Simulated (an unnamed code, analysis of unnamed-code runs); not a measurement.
# AlN (P6_3mc): Al_N, q = 0

Wanted: the geometry of Al_N at charge 0 in AlN (P6_3mc), and the states that it brings. We take a cell of 72 host atoms with 1 N taken out and 1 Al put in.

Calculated with the unnamed code; plane-wave PAW DFT, PBE; relaxation and single points of a defect supercell.

## 1. The starting structure

The cell holds 72 atoms: 37 Al and 35 N. Cell: a = 9.389 Å, b = 9.389 Å, c = 10.035 Å, α = 90.0°, β = 90.0°, γ = 120.0°. It derives from AlN (space group P6_3mc). Nearest the centre at fractional (0.556, 0.444, 0.440): Al35 at 0.00 Å, Al26 at 1.90 Å, Al58 at 1.90 Å, Al34 at 1.90 Å, Al33 at 1.91 Å, N28 at 3.09 Å, N32 at 3.09 Å, N60 at 3.09 Å.

As a file:

```xyz
72
Lattice="9.3893 0.0000 0.0000 -4.6946 8.1313 0.0000 0.0000 0.0000 10.0348" Properties=species:S:1:pos:R:3 pbc="T T T"
Al    1.5649    0.9035    2.5049
Al    0.0000    1.8070    5.0136
N     1.5649    0.9035    4.4192
N     0.0000    1.8070    1.9104
Al    1.5649    0.9035    7.5223
Al    0.0000    1.8070   10.0310
N     1.5649    0.9035    9.4366
N     0.0000    1.8070    6.9279
Al    0.0000    3.6139    2.5049
Al   -1.5649    4.5174    5.0136
N     0.0000    3.6139    4.4192
N    -1.5649    4.5174    1.9104
Al    0.0000    3.6139    7.5223
Al   -1.5649    4.5174   10.0310
N     0.0000    3.6139    9.4366
N    -1.5649    4.5174    6.9279
Al   -1.5649    6.3244    2.5049
Al   -3.1298    7.2279    5.0136
N    -1.5649    6.3244    4.4192
N    -3.1298    7.2279    1.9104
Al   -1.5649    6.3244    7.5223
Al   -3.1298    7.2279   10.0310
N    -1.5649    6.3244    9.4366
N    -3.1298    7.2279    6.9279
Al    4.6946    0.9035    2.5049
Al    3.1298    1.8070    5.0136
N     4.6946    0.9035    4.4192
N     3.1298    1.8070    1.9104
Al    4.6946    0.9035    7.5223
Al    3.1298    1.8070   10.0310
N     4.6946    0.9035    9.4366
N     3.1298    1.8070    6.9279
Al    3.1298    3.6139    2.5049
Al    1.5649    4.5174    5.0136
Al    3.1298    3.6139    4.4192
N     1.5649    4.5174    1.9104
Al    3.1298    3.6139    7.5223
Al    1.5649    4.5174   10.0310
N     3.1298    3.6139    9.4366
N     1.5649    4.5174    6.9279
Al    1.5649    6.3244    2.5049
Al    0.0000    7.2279    5.0136
N     1.5649    6.3244    4.4192
N     0.0000    7.2279    1.9104
Al    1.5649    6.3244    7.5223
Al    0.0000    7.2279   10.0310
N     1.5649    6.3244    9.4366
N     0.0000    7.2279    6.9279
Al    7.8244    0.9035    2.5049
Al    6.2595    1.8070    5.0136
N     7.8244    0.9035    4.4192
N     6.2595    1.8070    1.9104
Al    7.8244    0.9035    7.5223
Al    6.2595    1.8070   10.0310
N     7.8244    0.9035    9.4366
N     6.2595    1.8070    6.9279
Al    6.2595    3.6139    2.5049
Al    4.6946    4.5174    5.0136
N     6.2595    3.6139    4.4192
N     4.6946    4.5174    1.9104
Al    6.2595    3.6139    7.5223
Al    4.6946    4.5174   10.0310
N     6.2595    3.6139    9.4366
N     4.6946    4.5174    6.9279
Al    4.6946    6.3244    2.5049
Al    3.1298    7.2279    5.0136
N     4.6946    6.3244    4.4192
N     3.1298    7.2279    1.9104
Al    4.6946    6.3244    7.5223
Al    3.1298    7.2279   10.0310
N     4.6946    6.3244    9.4366
N     3.1298    7.2279    6.9279
```

The host's dielectric constants go in as inputs: (4.49, 4.49, 4.72) for the electrons alone, (8.15, 8.15, 9.65) with the ions, computed on the host (DFPT, PBEsol, on the r2SCAN cell), and a cell off the functional's own equilibrium shifts the ionic part.

The cell's shortest repeat is 9.4 Å.

## 2. Relaxation, PBE

Random displacements of about 0.05 Å break the site symmetry at the start, so that the relaxation can reach a distorted minimum if there is one. Forces are taken at the zone centre alone.

The input, q0.relax_smeared/input.yaml:

```yaml
crystal:
  lattice:
    - [3.12975696, 3.0e-08, 0.0]
    - [-1.5648785, 2.71044902, 0.0]
    - [0.0, 0.0, 5.0174033]
  atoms:
    - { symbol: Al, position: [0.66666667, 0.33333333, 0.49923537] }
    - { symbol: Al, position: [0.33333333, 0.66666667, 0.99923537] }
    - { symbol: "N", position: [0.66666667, 0.33333333, 0.88076463] }
    - { symbol: "N", position: [0.33333333, 0.66666667, 0.38076463] }
  supercell: [3, 3, 2]
  defects: [{ substitution: { at: 34, symbol: Al } }]
basis:
  ecutwfc: 420
  xc_grid: 2
hamiltonian:
  xc: pbe
  pseudopotentials: { kind: paw, paw: { folder: soft_1 } }
kpoints:
  mp_grid: { grid: [1, 1, 1] }
scf:
  occupations: { method: fermi_dirac, width: 0.01 }
  max_iter: 60
output:
  forces: true
  charged_corrections: { epsilon: [4.49, 4.49, 4.72], static_epsilon: [8.15, 8.15, 9.65] }
relax:
  f_tol: 0.01
  max_steps: 80
  random_displacement: { amplitude: 0.05, seed: 269 }
checkpoint:
  write: "../q0.relax_smeared.run"
  compress: false
  write_wavefunctions: true
  write_every: 100000
```

Run with:

```sh
> dft run input.yaml --threads 4 --pin off --max-ram 7536MiB --backend cpu --events-out ev --progress --plain --runs-dir out
```

Numbers of over 12 decimals in the logs are rounded to 6 here.

Log:

```text
[... repeated set-up lines and file paths are left out, and long positions are rounded to six places ...]
Engine: dft, aarch64-unknown-linux-gnu
Pseudopotentials: kind: paw
Pseudopotential: Al, paw, valence charge 3, recommended cutoff 420 eV (normal), soft_1/Al.paw
Pseudopotential: N, paw, valence charge 5, recommended cutoff 420 eV (normal), soft_1/N.paw
Functional definition: PBE
  parameter kappa = 0.804
  parameter beta = 0.066725
  exchange = pbe_x(kappa = kappa, mu = beta*pi^2/3)
  correlation = pbe_c(beta = beta)
Crystal: 72 atoms, lattice volume = 766.132 Å³
Basis set: ecut = 420 eV, 14913 PW (Γ), exchange–correlation on 128×128×144 points (8 copies of the dense FFT grid, shifted against one another)
Bands: 215, of which v1, the nominal top of the filled ones, is band 143 counted from 1 (142 counted from 0)
Symmetry: 1 space group operations
k-points: 1
Non-local potential: Al, projectors of the file, l = 0: 2, l = 1: 2, l = 2: 1
Non-local potential: N, projectors of the file, l = 0: 2, l = 1: 2, l = 2: 1
PAW form: soft (Blöchl's): semilocal exchange-correlation on the pseudo side does not see the compensation charge
PAW one-centre angular grid: Al, 110 points (default); XC on 64 Gauss nodes
PAW one-centre angular grid: N, 110 points (default); XC on 64 Gauss nodes
Initial density: superposition of atomic densities (chi_scale 0.1, normalization cell, long waves kept (reshape's long-wave potential 0.37 eV rms))
Initial wavefunctions: pseudopotential atomic-orbital guess
Functional: x = pbe(κ = 0.804, μ = 0.219515), c = pbe(β = 0.066725)
SCF iter   1: F=—  HF=-33453.431138 eV  |F-HF|=—  |Δ(HF+E_count)|=         —  Δρ=1.33e-1  dr2=1.72e2  ethr=3.10e-3  ⟨swp⟩=6.0  Hψ=959  notcnv=0  defer=24
preconditioner: auto → Resta (q_TF=auto, 2.315 Å⁻¹)  ε∞=3.7  [insulator: Δε(μ)=0.082 eV  Ē_g=13.684 eV  σ=0.010 eV  W_gap=0.97  n_scr=156 (ndim 8)  ℏωp=22.7 eV  f_vac=0.000  D(μ)=6.37/eV (n_scr^D=20)  ε∞_Penn≈3.7]
SCF iter   2: F=—  HF=-33408.193657 eV  |F-HF|=—  |Δ(HF+E_count)|=    4.52e1  Δρ=5.09e-2  dr2=2.51e1  ethr=3.10e-3  ⟨swp⟩=3.0  Hψ=401  notcnv=0  defer=66
SCF iter   3: F=—  HF=-33402.355180 eV  |F-HF|=—  |Δ(HF+E_count)|=    5.84e0  Δρ=2.29e-2  dr2=4.48e0  ethr=3.10e-3  ⟨swp⟩=3.0  Hψ=374  notcnv=0  defer=66
SCF iter   4: F=—  HF=-33401.786249 eV  |F-HF|=—  |Δ(HF+E_count)|=   5.69e-1  Δρ=1.14e-2  dr2=1.23e0  ethr=1.57e-3  ⟨swp⟩=3.0  Hψ=265  notcnv=0  defer=66
SCF iter   5: F=—  HF=-33401.778011 eV  |F-HF|=—  |Δ(HF+E_count)|=   8.24e-3  Δρ=9.66e-3  dr2=1.09e0  ethr=4.30e-4  ⟨swp⟩=2.0  Hψ=252  notcnv=0  defer=66
SCF iter   6: F=—  HF=-33401.732470 eV  |F-HF|=—  |Δ(HF+E_count)|=   4.55e-2  Δρ=5.08e-3  dr2=3.23e-1  ethr=3.81e-4  ⟨swp⟩=1.0  Hψ=149  notcnv=0  defer=66
SCF iter   7: F=—  HF=-33401.759428 eV  |F-HF|=—  |Δ(HF+E_count)|=   2.70e-2  Δρ=7.45e-3  dr2=6.51e-1  ethr=1.13e-4  ⟨swp⟩=2.0  Hψ=157  notcnv=0  defer=66
SCF iter   8: F=—  HF=-33401.733858 eV  |F-HF|=—  |Δ(HF+E_count)|=   2.56e-2  Δρ=3.38e-3  dr2=1.33e-1  ethr=1.13e-4  ⟨swp⟩=1.0  Hψ=149  notcnv=0  defer=66
SCF iter   9: F=—  HF=-33401.733060 eV  |F-HF|=—  |Δ(HF+E_count)|=   7.98e-4  Δρ=2.99e-3  dr2=1.04e-1  ethr=4.67e-5  ⟨swp⟩=1.0  Hψ=149  notcnv=0  defer=66
SCF iter  10: F=—  HF=-33401.733390 eV  |F-HF|=—  |Δ(HF+E_count)|=   3.30e-4  Δρ=2.91e-3  dr2=9.94e-2  ethr=3.63e-5  ⟨swp⟩=1.0  Hψ=149  notcnv=0  defer=66
SCF iter  11: F=—  HF=-33401.733271 eV  |F-HF|=—  |Δ(HF+E_count)|=   1.19e-4  Δρ=2.85e-3  dr2=9.65e-2  ethr=3.48e-5  ⟨swp⟩=1.0  Hψ=149  notcnv=0  defer=66
SCF iter  12: F=—  HF=-33401.730822 eV  |F-HF|=—  |Δ(HF+E_count)|=   2.45e-3  Δρ=6.71e-4  dr2=5.41e-3  ethr=3.37e-5  ⟨swp⟩=1.0  Hψ=149  notcnv=0  defer=66
SCF iter  13: F=—  HF=-33401.730720 eV  |F-HF|=—  |Δ(HF+E_count)|=   1.01e-4  Δρ=2.17e-4  dr2=5.88e-4  ethr=1.89e-6  ⟨swp⟩=1.0  Hψ=149  notcnv=0  defer=66
SCF iter  14: F=—  HF=-33401.730801 eV  |F-HF|=—  |Δ(HF+E_count)|=   8.08e-5  Δρ=7.80e-5  dr2=8.41e-5  ethr=2.06e-7  ⟨swp⟩=1.0  Hψ=215  notcnv=0  defer=66
SCF iter  15: F=—  HF=-33401.730803 eV  |F-HF|=—  |Δ(HF+E_count)|=   1.65e-6  Δρ=1.12e-4  dr2=1.47e-4  ethr=2.94e-8  ⟨swp⟩=1.0  Hψ=149  notcnv=0  defer=66
SCF iter  16: F=—  HF=-33401.730799 eV  |F-HF|=—  |Δ(HF+E_count)|=   3.51e-6  Δρ=3.57e-5  dr2=1.74e-5  ethr=2.94e-8  ⟨swp⟩=1.0  Hψ=149  notcnv=0  defer=66
SCF iter  17: F=—  HF=-33401.730799 eV  |F-HF|=—  |Δ(HF+E_count)|=   4.28e-7  Δρ=1.64e-5  dr2=4.30e-6  ethr=6.09e-9  ⟨swp⟩=1.0  Hψ=149  notcnv=0  defer=66
SCF iter  18: F=-33401.730797 eV  HF=-33401.730799 eV  |F-HF|=1.59e-6  |Δ(HF+E_count)|=   1.24e-7  Δρ=1.19e-5  dr2=2.04e-6  ethr=8.74e-10  ⟨swp⟩=3.0  Hψ=471  notcnv=0
SCF 1 converged in 18 iterations: F = -33401.730797 eV  dr2 = 2.04e-6
  greatest PAW one-centre occupation: 0.791 electrons in one spin orbital (limit 2), on the N atom at site 35 (counted from 0), in its partial waves of l = 0
relax step   1: F+E_penalty+E_count = -33401.73079724 eV  Δ(F+E_penalty+E_count) = +0.000e0 eV  max|allowed force component| = 1.186e1 eV/Å  Δτ_max = 0.0000 Å  (18 SCF iters, dr2 threshold 2.50e-6 eV, accepted)
[... the SCF cycles and remarks between the steps are left out from here to the last step ...]
relax step   2: F+E_penalty+E_count = -33408.48955156 eV  Δ(F+E_penalty+E_count) = -6.759e0 eV  max|allowed force component| = 4.680e0 eV/Å  Δτ_max = 0.1949 Å  (12 SCF iters, dr2 threshold 1.00e-4 eV, accepted)
relax step   3: F+E_penalty+E_count = -33411.54904505 eV  Δ(F+E_penalty+E_count) = -3.059e0 eV  max|allowed force component| = 9.211e-1 eV/Å  Δτ_max = 0.1996 Å  (11 SCF iters, dr2 threshold 1.00e-4 eV, accepted)
relax step   4: F+E_penalty+E_count = -33411.96201118 eV  Δ(F+E_penalty+E_count) = -4.130e-1 eV  max|allowed force component| = 7.611e-1 eV/Å  Δτ_max = 0.2000 Å  (12 SCF iters, dr2 threshold 5.30e-5 eV, accepted)
relax step   5: F+E_penalty+E_count = -33412.03974758 eV  Δ(F+E_penalty+E_count) = -7.774e-2 eV  max|allowed force component| = 2.527e-1 eV/Å  Δτ_max = 0.0561 Å  (10 SCF iters, dr2 threshold 3.62e-5 eV, accepted)
relax step   6: F+E_penalty+E_count = -33412.03514239 eV  Δ(F+E_penalty+E_count) = +4.605e-3 eV  max|allowed force component| = 4.730e-1 eV/Å  Δτ_max = 0.2000 Å  (7 SCF iters, dr2 threshold 7.04e-6 eV, rejected (line search))
relax step   7: F+E_penalty+E_count = -33412.09127748 eV  Δ(F+E_penalty+E_count) = -5.153e-2 eV  max|allowed force component| = 2.283e-1 eV/Å  Δτ_max = 0.0976 Å  (12 SCF iters, accepted)
relax step   8: F+E_penalty+E_count = -33412.09674787 eV  Δ(F+E_penalty+E_count) = -5.470e-3 eV  max|allowed force component| = 3.389e-1 eV/Å  Δτ_max = 0.0976 Å  (6 SCF iters, dr2 threshold 5.75e-6 eV, accepted)
relax step   9: F+E_penalty+E_count = -33412.12205808 eV  Δ(F+E_penalty+E_count) = -2.531e-2 eV  max|allowed force component| = 1.495e-1 eV/Å  Δτ_max = 0.0449 Å  (6 SCF iters, dr2 threshold 9.38e-5 eV, accepted)
relax step  10: F+E_penalty+E_count = -33412.12771203 eV  Δ(F+E_penalty+E_count) = -5.654e-3 eV  max|allowed force component| = 7.124e-2 eV/Å  Δτ_max = 0.0151 Å  (6 SCF iters, dr2 threshold 4.36e-6 eV, accepted)
relax step  11: F+E_penalty+E_count = -33412.13004160 eV  Δ(F+E_penalty+E_count) = -2.330e-3 eV  max|allowed force component| = 3.641e-2 eV/Å  Δτ_max = 0.0119 Å  (6 SCF iters, dr2 threshold 9.88e-7 eV, accepted)
relax step  12: F+E_penalty+E_count = -33412.13089143 eV  Δ(F+E_penalty+E_count) = -8.498e-4 eV  max|allowed force component| = 3.735e-2 eV/Å  Δτ_max = 0.0072 Å  (6 SCF iters, dr2 threshold 3.01e-7 eV, accepted)
relax step  13: F+E_penalty+E_count = -33412.13255346 eV  Δ(F+E_penalty+E_count) = -1.662e-3 eV  max|allowed force component| = 6.422e-2 eV/Å  Δτ_max = 0.0192 Å  (7 SCF iters, dr2 threshold 3.64e-7 eV, accepted)
relax step  14: F+E_penalty+E_count = -33412.13445334 eV  Δ(F+E_penalty+E_count) = -1.900e-3 eV  max|allowed force component| = 9.234e-2 eV/Å  Δτ_max = 0.0381 Å  (6 SCF iters, dr2 threshold 4.12e-6 eV, accepted)
relax step  15: F+E_penalty+E_count = -33412.13705876 eV  Δ(F+E_penalty+E_count) = -2.605e-3 eV  max|allowed force component| = 6.214e-2 eV/Å  Δτ_max = 0.0085 Å  (6 SCF iters, dr2 threshold 8.53e-6 eV, accepted)
relax step  16: F+E_penalty+E_count = -33412.13912717 eV  Δ(F+E_penalty+E_count) = -2.068e-3 eV  max|allowed force component| = 3.549e-2 eV/Å  Δτ_max = 0.0247 Å  (6 SCF iters, dr2 threshold 1.75e-6 eV, accepted)
relax step  17: F+E_penalty+E_count = -33412.13922238 eV  Δ(F+E_penalty+E_count) = -9.521e-5 eV  max|allowed force component| = 2.685e-2 eV/Å  Δτ_max = 0.0042 Å  (6 SCF iters, dr2 threshold 4.11e-7 eV, accepted)
relax step  18: F+E_penalty+E_count = -33412.13957591 eV  Δ(F+E_penalty+E_count) = -3.535e-4 eV  max|allowed force component| = 1.009e-2 eV/Å  Δτ_max = 0.0052 Å  (6 SCF iters, dr2 threshold 2.35e-7 eV, accepted)
SCF iter   1: F=—  HF=-33412.139054 eV  |F-HF|=—  |Δ(HF+E_count)|=         —  Δρ=6.65e-4  dr2=5.24e-3  ethr=1.57e-5  ⟨swp⟩=6.0  Hψ=587  notcnv=0  defer=30
SCF iter   2: F=—  HF=-33412.138409 eV  |F-HF|=—  |Δ(HF+E_count)|=   6.46e-4  Δρ=1.37e-4  dr2=1.81e-4  ethr=1.83e-6  ⟨swp⟩=2.0  Hψ=249  notcnv=0  defer=41
SCF iter   3: F=—  HF=-33412.138381 eV  |F-HF|=—  |Δ(HF+E_count)|=   2.81e-5  Δρ=7.01e-5  dr2=4.88e-5  ethr=6.32e-8  ⟨swp⟩=2.0  Hψ=255  notcnv=0  defer=41
SCF iter   4: F=—  HF=-33412.139585 eV  |F-HF|=—  |Δ(HF+E_count)|=   1.20e-3  Δρ=1.26e-5  dr2=1.69e-6  ethr=1.71e-8  ⟨swp⟩=2.0  Hψ=256  notcnv=0  defer=41
SCF iter   5: F=—  HF=-33412.139585 eV  |F-HF|=—  |Δ(HF+E_count)|=   1.56e-7  Δρ=3.18e-6  dr2=1.27e-7  ethr=5.92e-10  ⟨swp⟩=2.0  Hψ=255  notcnv=0  defer=41
SCF iter   6: F=-33412.139585 eV  HF=-33412.139585 eV  |F-HF|=6.85e-9  |Δ(HF+E_count)|=   2.26e-8  Δρ=1.04e-6  dr2=1.15e-8  ethr=3.50e-11  ⟨swp⟩=3.0  Hψ=505  notcnv=0
SCF 19 converged in 6 iterations: F = -33412.139585 eV  dr2 = 1.15e-8
relax step  19: F+E_penalty+E_count = -33412.13958504 eV  Δ(F+E_penalty+E_count) = -9.127e-6 eV  max|allowed force component| = 7.543e-3 eV/Å  Δτ_max = 0.0059 Å  (6 SCF iters, accepted)
NSCF: frozen V_eff on 1 k-points
the band table was solved once a step of the walk had ended and its energy, with any forces and stress, was formed, with the checks that follow a solve (1021 applications of the Hamiltonian). They found nothing against the state; [...]
SCF converged after 6 iterations
Free energy (F): -33412.139585 eV
Harris-Foulkes:  -33412.139585 eV  (|F-HF|=6.85e-9)
Internal energy: -33412.139585 eV  (E = F + TS)
E sigma→0 (E₀):  -33412.139585 eV
Entropy (-TS):   -0.000000 eV (-0.000 meV/atom)
Fermi energy:    10.046766 eV
--- Per-component energies (eV) ---
  E_band       = 550.947197
  E_kinetic    = 5540.896709
  E_local      = -7651.893386  (includes V_loc(G=0)·N_el)
  E_nonlocal   = 1578.988845
  E_hartree    = 2868.852690
  E_xc         = -3542.787776
  E_vxc        = -3803.751473  (∫ρ·V_xc dr)
  E_paw        = -21865.037817  (= ΣΔE_a)
  E_vpaw       = -851.026812  (= ΣTr[D̂ρ^β])
  E_aug_tail   = 0.030981  (compensation charges beyond the density's cutoff)
  E_ewald      = -10341.189831
  E_smearing   = -0.000000  (= −TS)
  E_closure    = -0.000000  (closes the sum)
  Σ components = -33412.139585   (vs F -33412.139585, Δ=0.00e0)
--- Forces (eV/Å), atoms counted from 1 ---
  atom   1  Al    -0.00348366    -0.00253240     0.00754344
  atom   2  Al     0.00540729    -0.00437574    -0.00081142
  [... 23 atoms left out ...]
  atom  26  Al    -0.00716288    -0.00005335    -0.00167703
  [... 1 atom left out ...]
  atom  28  N      0.00306935     0.00335573     0.00096803
  [... 3 atoms left out ...]
  atom  32  N      0.00136665     0.00117713     0.00220433
  atom  33  Al    -0.00208820    -0.00122072    -0.00041013
  atom  34  Al    -0.00422699    -0.00055368    -0.00263287
  atom  35  Al     0.00405334    -0.00429534    -0.00127591
  atom  36  N      0.00254493     0.00195566    -0.00597231
  [... 21 atoms left out ...]
  atom  58  Al    -0.00225350     0.00420856     0.00116696
  [... 1 atom left out ...]
  atom  60  N     -0.00436926    -0.00139835     0.00360848
  [... 3 atoms left out ...]
  atom  64  N      0.00208052    -0.00088577     0.00233704
  [... 8 atoms left out ...]
  max |Σ_I F_I| component: 2.93e-5 eV/Å
--- Band table (eV) ---
  k-point 0: bands = ["-8.0731", "-7.2300", "-7.1687", "-6.9766", [... 207 left out ...] "17.3344", "17.4558", "17.4880", "17.6772"]
--- Relaxed structure (19 steps of the walk, 18 accepted, 0 SCFs on fresh bases) ---
  F+E_penalty+E_count = -33412.13958504 eV   max|allowed force component| = 7.543e-3 eV/Å
  atoms:
    - { symbol: Al, position: [0.227577, 0.114182, 0.248850] }
    - { symbol: Al, position: [0.114787, 0.224458, 0.499578] }
    [... 23 atoms left out ...]
    - { symbol: Al, position: [0.451117, 0.206521, 0.518645] }
    [... 1 atom left out ...]
    - { symbol: N, position: [0.438807, 0.210394, 0.172277] }
    [... 3 atoms left out ...]
    - { symbol: N, position: [0.442395, 0.216764, 0.705642] }
    - { symbol: Al, position: [0.554386, 0.444885, 0.178000] }
    - { symbol: Al, position: [0.425502, 0.570934, 0.520981] }
    - { symbol: Al, position: [0.559086, 0.464205, 0.407232] }
    - { symbol: N, position: [0.435500, 0.562154, 0.169036] }
    [... 21 atoms left out ...]
    - { symbol: Al, position: [0.802641, 0.547043, 0.523539] }
    [... 1 atom left out ...]
    - { symbol: N, position: [0.789872, 0.559551, 0.170767] }
    [... 3 atoms left out ...]
    - { symbol: N, position: [0.785074, 0.556910, 0.709299] }
    [... 8 atoms left out ...]
```

It took 68 s on 4 threads of Arm Neoverse V1, shared host; peak memory 0.84 GiB; 4.2 min of CPU time.

The steps of the relaxation:

```tsv
step	energy less that of the first step (eV)	largest force component (eV/Å)
1	0.0000	11.8613
2	-6.7588	4.6798
3	-9.8182	0.9211
4	-10.2312	0.7611
5	-10.3090	0.2527
6	-10.3043	0.4730
7	-10.3605	0.2283
8	-10.3660	0.3389
9	-10.3913	0.1495
10	-10.3969	0.0712
11	-10.3992	0.0364
12	-10.4001	0.0373
13	-10.4018	0.0642
14	-10.4037	0.0923
15	-10.4063	0.0621
16	-10.4083	0.0355
17	-10.4084	0.0268
18	-10.4088	0.0101
19	-10.4088	0.0075
```

Relaxation step 6 was tried and not accepted.

The atoms that moved most (Å, from the sites as typed, ahead of the random displacement, the mean shift of all atoms taken out):

```tsv
atom	dx	dy	dz	length
Al33	-0.012	0.008	-0.719	0.719
Al35	-0.058	0.165	-0.333	0.376
Al58	0.275	-0.065	0.240	0.371
Al34	-0.249	0.129	0.214	0.353
Al26	0.138	-0.123	0.191	0.266
N36	-0.114	0.058	-0.214	0.249
N40	-0.096	0.053	0.208	0.236
N60	0.096	0.037	-0.197	0.222
```

The largest force component ends at 0.0075 eV/Å, within the tolerance of 0.01 eV/Å. The energy fell by 10.41 eV, counted from the randomly displaced start.

Neighbours of Al35 at the end:

```tsv
atom	distance (Å)
Al34	2.267
Al33	2.306
Al58	2.328
Al26	2.383
N67	2.935
N36	2.995
N60	3.031
N43	3.065
```

[end of part 1 of 2]

[Logs are printed without paths, hosts, clocks, repeated set-up lines and the standing remarks that a program may print on its own settings, such as how far it seeks lower states.]

[Hosts, paths, dates, database ids (printed as entryN), source tags and the programs' standing remarks are cut or masked in the printed files.]

[A defect's name tells the site on which it was built; relaxed atoms can leave that site.]

[For some hosts the program warned that the k-mesh of the response run may be too coarse for force constants and the static dielectric constant; such warnings are not shown here.]
